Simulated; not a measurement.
# H_F (−1) in a 40-atom cell of CsHgF3 (Pm-3m), part 2 of 3

Aim: the structure, spin and electronic states of H_F in CsHgF3 (Pm-3m) with charge −1. The model is a cell of 40 host atoms with 1 F taken out and 1 H put in.

Plane-wave PAW DFT, PBEsol; relaxation and single points of a defect supercell at fixed charge in a uniform background.

So far: The structure; Relaxing the atoms, PBEsol.

### 3. Single point on the relaxed structure

Level of this step: plane-wave PAW DFT, PBEsol; single point of a charged defect supercell on the structure relaxed with PBEsol.

Defect states can disperse in a cell of this size, so the energy is taken again at a 2×2×2 shifted mesh, on the relaxed structure. This run also reports how far each state near the gap is spread, and the spin density at the nuclei.

The sampling is now a 2×2×2 shifted mesh.

File qm1_M1.point/input.yaml:

```yaml
crystal:
  checkpoint: "../qm1_M1.relax.run"
  host: checkpoint
total_charge: -1
basis:
  ecutwfc: 420
  xc_grid: 2
hamiltonian:
  xc: pbesol
kpoints:
  mp_grid: { grid: [2, 2, 2], shift: [0.5, 0.5, 0.5] }
magnetization:
  spin_polarized: true
  initial_magnetization: 1
  spin_locking: { lock_magnetization: hard }
scf:
  occupations: { method: fermi_dirac, width: 0.01 }
  max_iter: 60
output:
  forces: true
  eigenvalues: true
  charged_corrections:
    epsilon: 3.33
    static_epsilon: 15.26
    defect_position: [0.25, 0.5, 0.25]
  eigenstates: { localisation: true }
  populations: true
  efg: {}
  band_densities: [{ bands: [v1, v1] }, { bands: [c1, c1] }]
  write_density: true
  write_potential: true
  volumetric_format: npy
checkpoint:
  read: "../qm1_M1.relax.run"
  write: "../qm1_M1.point.run"
  compress: false
  write_wavefunctions: false
  write_every: 100000
```

On the command line:

```console
> dft run input.yaml --threads 4 --pin off --max-ram 6594MiB --backend cpu --events-out ev --progress --plain --runs-dir out
```

Numbers of over 12 decimals in the logs are rounded to 6 here.

Log:

```text
[...]
crystal.checkpoint: the structure is that of <dir>, a `relax` run, at its step 10: its result, under pbesol at a charge of -1 e; 40 atoms read, 0 with a starting moment; crystal.structure_sha256 for this input is
Cs, Hg: output.efg is read without spin–orbit coupling, which moves field gradients at and beside such atoms by some per cent and up to a factor of two; PAW files take it under magnetization.noncollinear and magnetization.spin_orbit
[...]
Crystal: 40 atoms, lattice volume = 764.283 Å³
Basis set: ecut = 420 eV, 14939 PW (Γ), exchange–correlation on 128×128×128 points (8 copies of the dense FFT grid, shifted against one another)
Bands: 238, of which v1, the nominal top of the filled ones, is band 198 counted from 1 (197 counted from 0)
Symmetry: 1 space group operations
[...]
k-points: 4 of 8 (time reversal used)
[...]
Stability of the state it starts from, as read at its close in the collinear treatment: not read negative (Ritz values of 1 − χ₀K, real part plus size of imaginary part, from 1.1 to 1.3, by its mixing steps under no symmetry); [...]
Starting moments: Σ|m| = 1 μB on 40 of 40 sites; this step starts from the density that it was given
[...]
iter 1 solved again at ethr=2.81e-5 eV; its pass at ethr=3.10e-3 eV (dr2=1.11e-1 eV) is discarded
[...]
SCF iter  10: F=-172461.653564 eV  HF=-172461.653564 eV  |F-HF|=1.86e-9  |Δ(HF+E_count)|=   4.24e-8  Δρ=4.83e-7 (↑3.97e-7 ↓4.83e-7)  dr2=4.56e-9  dr2_m=1.57e-10  M=1.000 μB ∫|m|=1.028 μB  ethr=1.13e-11  ⟨swp⟩=7.0  Hψ=9416  notcnv=0
SCF 1 converged in 10 iterations: F = -172461.653564 eV  dr2 = 4.56e-9
[...]
SCF converged after 10 iterations
[...]
Magnetization: 1.0000 μB (198.0000 up, 197.0000 down)
Absolute magnetization: 1.0312 μB (∫|ρ↑−ρ↓|, with the PAW one-centre terms)
[...]
Per-site moments (μB) at R_I (Å): [(0.00183431, 1.302047), (0.041659, 0.919605), (0.012072, 0.919625), [... 37 left out ...]
Free energy (F): -172461.653564 eV
[...]
Internal energy: -172461.653564 eV  (E = F + TS)
E sigma→0 (E₀):  -172461.653564 eV
Fermi energy:    7.271231 (↑ 7.680194, ↓ 6.466465) eV
[...]
--- Forces (eV/Å), atoms counted from 1 ---
  atom   1  Cs     0.02656586    -0.01512552     0.02617097
  atom   2  Hg     0.00003704     0.00236547    -0.00013569
  atom   3  F     -0.12732577    -0.00159538    -0.00096637
  atom   4  F      0.00097383     0.00024263    -0.12777011
  [... 4 atoms left out ...]
  atom   9  F     -0.00110272    -0.00080352     0.12782617
  [... 2 atoms left out ...]
  atom  12  Hg    -0.00154737    -0.27152448     0.00027270
  [... 1 atom left out ...]
  atom  14  F     -0.00538163     0.08712745    -0.31972831
  atom  15  H      0.00001970    -0.22547614    -0.00017568
  [... 3 atoms left out ...]
  atom  19  F      0.00623641     0.08855544     0.31957890
  [... 3 atoms left out ...]
  atom  23  F      0.12820152     0.00098352     0.00109498
  [... 9 atoms left out ...]
  atom  33  F      0.32028085     0.08597090    -0.00605970
  [... 7 atoms left out ...]
  max |Σ_I F_I| component: 1.40e-5 eV/Å
--- PAW observables at the nuclei: V_zz in 10²¹ V/m², potentials from the cell's mean, atoms counted from 1 ---
  [... 2 lines on atoms farther from the defect left out ...]
  atom   2  Hg V_zz =   +34.575368   η = 0.0001   by run symmetry: allowed
            electrostatic potential = -16787.916517 V   contact ρ = 14111260.800366 e/Å³   contact ρ_s (e/Å³): all electrons +59.065691, valence +59.153896
  atom   3  F  V_zz =   +13.129909   η = 0.0514   by run symmetry: allowed
[...]
atom   4  F  V_zz =   +13.124925   η = 0.0520   by run symmetry: allowed
[...]
atom   9  F  V_zz =   +13.127807   η = 0.0517   by run symmetry: allowed
[...]
atom  12  Hg V_zz =   -31.499632   η = 0.0000   by run symmetry: allowed
[...]
atom  14  F  V_zz =   +11.297108   η = 0.0322   by run symmetry: allowed
[...]
atom  15  H  V_zz =    +1.061921   η = 0.0000   by run symmetry: allowed
[...]
atom  19  F  V_zz =   +11.293536   η = 0.0317   by run symmetry: allowed
[...]
atom  23  F  V_zz =   +13.121879   η = 0.0523   by run symmetry: allowed
[...]
atom  33  F  V_zz =   +11.298780   η = 0.0326   by run symmetry: allowed
[...]
--- Charged-cell corrections in eV (Makov–Payne, q = -1.000 e, ε = 3.330 of the electrons, 15.260 with the ions) ---
[...]
E_corr1          = +0.670962  (monopole, q²α_M/2εL)
  F Makov-Payne    = n/a  (the rows are of the electrons' constant alone; dft place-levels tells what screens the charge)
[...]
--- Band table (eV; the first three rows and the last of 8) ---
[...]
[... further k-points left out ...]
--- Löwdin populations: 40 sites ---
  site symbol       q [e]    m [muB]
     0     Cs      8.2100     0.0250
     1     Hg     18.7562     0.1344
     2      F      7.6743     0.0127
     3      F      7.6743     0.0128
  [... 4 atoms left out ...]
     8      F      7.6743     0.0127
  [... 2 atoms left out ...]
    11     Hg     18.7400     0.0241
  [... 1 atom left out ...]
    13      F      7.6912     0.0176
    14      H      1.3218     0.0362
  [... 3 atoms left out ...]
    18      F      7.6912     0.0176
  [... 3 atoms left out ...]
    22      F      7.6743     0.0128
  [... 9 atoms left out ...]
    32      F      7.6912     0.0177
  [... 7 atoms left out ...]
  spilling = 0.004781 (of n_electrons = 395.000000)
--- Band densities, each state counted as filled ---
  window                                       electrons  max residual (eV)  cut levels
  bands: [v1, v1]                    1.000000 + 1.000000             6.4e-5           0
  bands: [c1, c1]                    1.000000 + 1.000000             7.7e-5           0
```

Run time: 1.9 min. Hardware: 4 threads of Arm Neoverse V2, shared host; peak memory 3.7 GiB.

Reading the cycles: dr2 is the Hartree energy of the density residual (eV), the measure of convergence; HF is the Harris–Foulkes estimate of the energy, which meets the free energy F at convergence.

Under PBEsol at a 2×2×2 shifted mesh the largest force component on this structure is 0.32 eV/Å, so it isn't at rest in these settings.

From eigenstates.tsv, first k-point; energies on the run's zero. The participation number counts the atoms that a state is spread over, of 40; bands count from 0.

```
spin  band  energy (eV)  occupation  participation  largest share on  share
down   191        4.483        1.00           21.5              Hg12   0.08
down   192        5.211        1.00           11.1               Hg2   0.16
down   193        5.275        1.00           13.7              Hg27   0.12
down   194        5.309        1.00           17.4              Hg37   0.09
down   195        5.406        1.00           15.2              Hg17   0.12
down   196        5.622        1.00           10.9              Hg12   0.21
down   197        7.311        0.00           23.1               Hg2   0.10
down   198        8.200        0.00           15.3               Hg2   0.19
down   199        8.618        0.00           16.9               Hg7   0.13
down   200        8.941        0.00           18.2              Hg27   0.16
down   201        9.236        0.00           22.6              Hg37   0.12
  up   192        5.181        1.00           11.2               Hg2   0.16
  up   193        5.253        1.00           13.6              Hg27   0.12
  up   194        5.287        1.00           17.7              Hg37   0.08
  up   195        5.371        1.00           14.8              Hg17   0.12
  up   196        5.575        1.00           11.0              Hg12   0.21
  up   197        7.231        1.00           22.8               Hg2   0.10
  up   198        8.129        0.00           15.4               Hg2   0.19
  up   199        8.556        0.00           16.7               Hg7   0.13
  up   200        8.878        0.00           18.5              Hg27   0.15
  up   201        9.181        0.00           22.9              Hg37   0.12
  up   202        9.447        0.00           16.9              Hg17   0.12
```

Under PBEsol at the first k-point of a 2×2×2 shifted mesh, the highest filled state is spin up, spread over 23 of 40 atoms, and the lowest empty one, 0.08 eV above it, is spin down, spread over 23 of 40 atoms.

Valence electrons by atom (Löwdin), nearest atoms first, with the excess over far atoms of the same element, which can also hold differences between inequivalent host sites (the log counts sites from 0):

```
atom  distance from the centre (Å)  electrons  excess
 H15                          0.38      1.322       -
Hg12                          2.03     18.740   0.111
 Hg2                          2.33     18.756   0.128
 F23                          3.13      7.674  -0.011
  F4                          3.14      7.674  -0.011
  F9                          3.14      7.674  -0.011
  F3                          3.14      7.674  -0.011
 F33                          3.30      7.691   0.006
```

The largest moments in the atoms' spheres: Hg2 0.04, Hg22 0.03, Hg7 0.03, Hg27 0.03, F33 0.02, F14 0.02 μB.

Isotropic hyperfine couplings from the contact spin densities (Fermi contact term with core polarisation, no dipolar part), the largest:

```
atom  isotope  distance from the centre (Å)  contact spin density (e/Å³)  A (MHz)
 Hg2    199Hg                          2.33                         59.1   7086.6
Hg27    199Hg                          6.86                         45.4   5450.9
Hg22    199Hg                          5.10                         43.3   5200.9
 Hg7    199Hg                          5.10                         43.3   5200.9
Hg37    199Hg                          6.86                         24.6   2949.4
Hg32    199Hg                          5.12                         13.1   1575.7
Hg17    199Hg                          5.12                         13.1   1575.5
Hg12    199Hg                          2.03                         5.27    632.4
 F23      19F                          3.13                        0.567    353.5
  F4      19F                          3.14                        0.567    353.5
```

Spin density in the bc plane at fractional x = 0.250, through the centre, with atoms of Hg and F and H within 0.45 Å of it.

Ten even steps from '0' (-0.002 e/Å³) to '9' (0.060 e/Å³), each cell a mean:
```
00000011000000000017710000
00000000000000000002200000
00000111100000000000000000
00001100110000000012110000
11012010110020000001100000
44012164120194310012200000
22012032110152100002100000
00001100110000000012200000
00001111110000000001100000
00000001000000000000000000
00000001000000000015500000
00000021000000000005500000
00000175000000000014300000
00000011000000000001000000
00001111000000000000000000
00012222110000000000000000
00011010010001210010010000
00010395011013520332220001
00010152011012310121110000
00012111110001100000000000
00011221100000000000000000
00000000000000000000000000
00000043000000000002200000
00000153000000000005300000
```
Columns run along b (9.1 Å), rows up along c (9.1 Å). Atoms in or near the plane, at fractional coordinates: Hg at (0.24, 0.25), F at (0.26, 0.01), F at (0.96, 0.25), Hg at (0.25, 0.75), F at (0.26, 0.49), F at (0.01, 0.75), Hg at (0.72, 0.25), F at (0.75, 0.99), H at (0.54, 0.25), Hg at (0.75, 0.75), F at (0.75, 0.51), F at (0.50, 0.75).

Electrostatic potential energy in the bc plane at fractional x = 0.250, through the centre, with atoms of Hg and F and H within 0.45 Å of it. With pseudopotentials it is smooth inside the atoms' cores, unlike the true potential.

Ten even steps from '0' (-38 eV) to '9' (12 eV), each cell a mean:
```
99999511699999999930059999
99999977999999999985599999
99999988999999999988899999
99998544689999999854468999
35885100279843698510027984
01783000058600288300005861
03884000168710388400016872
68997311489976899731148998
99999877899999999987789999
99999999999999999998899999
99999844899999999962279999
99999400499999999930049999
99999400499999999951269999
99999855899999999998899999
99999888999999999988999999
99997544789999998644689999
69984000379998786100168743
38972000168994154000048400
49983000179996475000048611
99986212589999997411379976
99998767899999999877899999
99999988999999999999999999
99999622699999999974589999
99999300399999999930059999
```
Columns run along b (9.1 Å; values clipped at the 3rd and 97th percentile), rows up along c (9.1 Å). Atoms in or near the plane, at fractional coordinates: Hg at (0.24, 0.25), F at (0.26, 0.01), F at (0.96, 0.25), Hg at (0.25, 0.75), F at (0.26, 0.49), F at (0.01, 0.75), Hg at (0.72, 0.25), F at (0.75, 0.99), H at (0.54, 0.25), Hg at (0.75, 0.75), F at (0.75, 0.51), F at (0.50, 0.75).

Valence density in the bc plane at fractional x = 0.250, through the centre, with atoms of Hg and F and H within 0.45 Å of it. It is the smooth field of the valence electrons, not physical close to the nuclei.

Ten even steps from '_' (0 e/Å³) to '@' (15 e/Å³), each cell a mean:
```
__________..----..__________________::++++..________
______________________________________....__________
____________________________________________________
____________....______________________....__________
--..______--++++::______..::..______--++++::______..
##--____..++@@%%==____..==##--____..++@@%%==______==
++::____..==####--______--++::____..==####--______--
..________..::::..________..________..::::..________
____________________________________________________
____________________________________________________
____________....____________________..--::__________
__________::****..__________________::##**..________
__________..++++..__________________..----..________
____________....____________________________________
____________________________________________________
____________....____________________....____________
..______..--++==..________________::++++::______::::
::______::**@@##--______________..==@@@@++..__..++##
..______..++%%**::________________--####==____..==++
__________..--::__________________..::::..________..
____________________________________________________
____________________________________________________
__________..::::..____________________....__________
__________::**##::__________________::**++..________
```
Columns run along b (9.1 Å), rows up along c (9.1 Å). Atoms in or near the plane, at fractional coordinates: Hg at (0.24, 0.25), F at (0.26, 0.01), F at (0.96, 0.25), Hg at (0.25, 0.75), F at (0.26, 0.49), F at (0.01, 0.75), Hg at (0.72, 0.25), F at (0.75, 0.99), H at (0.54, 0.25), Hg at (0.75, 0.75), F at (0.75, 0.51), F at (0.50, 0.75).

### 4. A variation

A result that moves with a numerical setting isn't converged in it, so settings are changed against the first run's last step.

File qm1_M1.try0/input.yaml:

```yaml
crystal:
  lattice:
    - [9.1429157, 0.0, 0.0]
    - [0.0, 9.1429157, 0.0]
    - [0.0, 0.0, 9.1429157]
  atoms:
    - { symbol: Cs, position: [0.00051572, -0.00368522, 0.00101425] }
    - { symbol: Hg, position: [0.24974522, 0.24484435, 0.24993631] }
    - { symbol: F, position: [0.00623098, 0.25740717, 0.24949397] }
    - { symbol: F, position: [0.25014917, 0.25846735, 0.00648106] }
[... 4 atom lines left out ...]
    - { symbol: F, position: [0.24922566, 0.25789154, 0.49341948] }
[... 2 atom lines left out ...]
    - { symbol: Hg, position: [0.24963313, 0.72178577, 0.25001119] }
    - { symbol: F, position: [-0.00830406, 0.75562758, 0.25358896] }
    - { symbol: F, position: [0.24605521, 0.75379639, -0.00815854] }
    - { symbol: H, position: [0.24900254, 0.54155291, 0.2502716] }
[... 3 atom lines left out ...]
    - { symbol: F, position: [0.25329587, 0.75484685, 0.50803724] }
[... 3 atom lines left out ...]
    - { symbol: F, position: [0.49317201, 0.25897082, 0.25042059] }
[... 9 atom lines left out ...]
    - { symbol: F, position: [0.50788993, 0.75303303, 0.24635157] }
[... 2 atom lines left out ...]
    - { symbol: Cs, position: [0.50843431, 0.50195638, 0.5091548] }
[... 3 atom lines left out ...]
    - { symbol: F, position: [0.74923123, 0.49975512, 0.75013408] }
  host:
    repeats: [2, 2, 2]
    atoms:
      - { symbol: Cs, position: [0.0, 0.0, 0.0] }
      - { symbol: Hg, position: [0.5, 0.5, 0.5] }
      - { symbol: F, position: [0.0, 0.5, 0.5] }
      - { symbol: F, position: [0.5, 0.5, 0.0] }
      - { symbol: F, position: [0.5, 0.0, 0.5] }
total_charge: -1
basis:
  ecutwfc: 420
  xc_grid: 1
hamiltonian:
  xc: pbesol
kpoints:
  mp_grid: { grid: [1, 1, 1] }
magnetization:
  spin_polarized: true
  initial_magnetization: 1
  spin_locking: { lock_magnetization: hard }
scf:
  occupations: { method: fixed }
  n_extra_bands: 8
  max_iter: 60
output:
  forces: true
  eigenvalues: true
  charged_corrections:
    epsilon: 3.33
    static_epsilon: 15.26
    defect_position: [0.25, 0.5, 0.25]
```

Log:

```text
[...]
Warning: the band count 206 (scf.n_extra_bands) hosts the net moment |M| = 1.0000 μB (N_el = 395) but caps the reachable moment at 2·n_bands − N_el = 17.0000 μB, below the 238 bands that the automatic rule leaves for it — a moment growing past the seed, or [...]
[...]
Crystal: 40 atoms, lattice volume = 764.283 Å³
Basis set: ecut = 420 eV, 14939 PW (Γ)
Bands: 206, of which v1, the nominal top of the filled ones, is band 198 counted from 1 (197 counted from 0)
Symmetry: 1 space group operations
[...]
k-points: 1
[...]
Starting moments: Σ|m| = 1 μB on 40 of 40 sites
[...]
SCF iter   1: F=—  HF=-172536.283700 eV  |F-HF|=—  |Δ(HF+E_count)|=         —  Δρ=1.07e-1 (↑1.04e-1 ↓1.07e-1)  dr2=3.06e2  dr2_m=1.54e-1  M=1.000 μB ∫|m|=1.103 μB  β_m=0.30  ethr=3.10e-3  ⟨swp⟩=5.0  Hψ=1550  notcnv=0  defer=6
[...]
SCF iter  14: F=-172463.022778 eV  HF=-172463.022778 eV  |F-HF|=7.03e-8  |Δ(HF+E_count)|=   3.50e-8  Δρ=2.07e-6 (↑2.07e-6 ↓1.97e-6)  dr2=9.77e-8  dr2_m=9.22e-11  M=1.000 μB ∫|m|=1.083 μB  ethr=2.53e-11  ⟨swp⟩=12.5  Hψ=2374  notcnv=0
SCF 1 converged in 14 iterations: F = -172463.022778 eV  dr2 = 9.77e-8
[...]
SCF converged after 14 iterations
[...]
Magnetization: 1.0000 μB (198.0000 up, 197.0000 down)
Absolute magnetization: 1.0889 μB (∫|ρ↑−ρ↓|, with the PAW one-centre terms)
[...]
Per-site moments (μB) at R_I (Å): [(0.00101681, 1.302047), (0.022831, 0.919605), (0.00239087, 0.919625), [... 37 left out ...]
Free energy (F): -172463.022778 eV
[...]
Internal energy: -172463.022778 eV  (E = F + TS)
E sigma→0 (E₀):  -172463.022778 eV
Fermi energy:    6.897751 (↑ 6.897751, ↓ 5.726423) eV
[...]
--- Forces (eV/Å), atoms counted from 1 ---
  atom   1  Cs    -0.00065977    -0.00116911    -0.00046437
  atom   2  Hg    -0.00098747    -0.00513705     0.00009666
  atom   3  F      0.00317283     0.00021516    -0.00024843
  atom   4  F      0.00020191     0.00026363     0.00295841
  [... 4 atoms left out ...]
  atom   9  F     -0.00048112     0.00021217    -0.00284715
  [... 2 atoms left out ...]
  atom  12  Hg    -0.00065492     0.01414900    -0.00012928
  [... 1 atom left out ...]
  atom  14  F     -0.00060387     0.00043690     0.00050571
  atom  15  H     -0.00044866    -0.00360527     0.00007235
  [... 3 atoms left out ...]
  atom  19  F      0.00073901     0.00024561    -0.00004624
  [... 3 atoms left out ...]
  atom  23  F     -0.00270148     0.00016161     0.00041462
  [... 9 atoms left out ...]
  atom  33  F     -0.00056990     0.00043962    -0.00074771
  [... 7 atoms left out ...]
  max |Σ_I F_I| component: 3.72e-3 eV/Å
[...]
E_corr1          = +0.670962  (monopole, q²α_M/2εL)
[...]
--- Band table (eV) ---
[...]
```

Run time: 12 s. Hardware: 4 threads; peak memory 1.2 GiB; 45 s of CPU time.

The change under test: basis.xc_grid = 1 (was 2) and scf.n_extra_bands = 8. Keys that steer the run, such as step limits, occupations and the start, can differ too, as the input shows.

The energy moves by -0.001 eV against the sound run on this structure.

[end of part 2 of 3]

[Logs are printed without paths, hosts, clocks, repeated set-up lines and the standing remarks that a program may print on its own settings, such as how far it seeks lower states.]

[Hosts, paths, dates, database ids (printed as entryN), source tags and the programs' standing remarks are cut or masked in the printed files.]

[A defect's name tells the site on which it was built; relaxed atoms can leave that site.]

[For some hosts the program warned that the k-mesh of the response run may be too coarse for force constants and the static dielectric constant; such warnings are not shown here.]
